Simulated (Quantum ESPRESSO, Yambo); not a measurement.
An input for Quantum ESPRESSO 7.5 (NaC (Immm)):

```
&control
  calculation = 'scf'
  prefix = 'x'
  outdir = 'o'
  pseudo_dir = 'pseudo'
/
&system
  ibrav = 0
  nat = 4
  ntyp = 2
  ecutwfc = 76.0
  nbnd = 19
  force_symmorphic = .true.
/
&electrons
  conv_thr = 1e-10
  electron_maxstep = 80
  mixing_beta = 0.5
/
ATOMIC_SPECIES
  Na 22.99 Na.upf
  C 12.011 C.upf
CELL_PARAMETERS angstrom
  -2.0946500000 2.6931000000 3.2003500000
  2.0946500000 -2.6931000000 3.2003500000
  2.0946500000 2.6931000000 -3.2003500000
ATOMIC_POSITIONS crystal
  Na 0.7545878557 0.7545878557 0.0000000000
  Na 0.2454121443 0.2454121443 0.0000000000
  C 0.6170913935 0.0000000000 0.6170913935
  C 0.3829086065 0.0000000000 0.3829086065
K_POINTS automatic
  6 6 6 0 0 0
```

```sh
OMP_NUM_THREADS=1 mpirun -n 4 pw.x -nk 4 -in pw.in > pw.out
```

Question: How long will it take on 4 MPI ranks of Arm Neoverse V1, shared host, and how much memory?

It took 22 s; on shared hardware allow 11 s to 43 s. Peak host memory was 0.36 GiB.

[Paths, hosts, dates, memory and timing lines, banners, echoed tables and standing remarks are left out of the program output.]

[Logs are printed without paths, hosts, clocks, repeated set-up lines and the standing remarks that a program may print on its own settings, such as how far it seeks lower states.]

[Runs of the session that timed out or met a known fault of the program may be left out.]

[Hosts, paths, dates, database ids (printed as entryN), source tags and the programs' standing remarks are cut or masked in the printed files.]
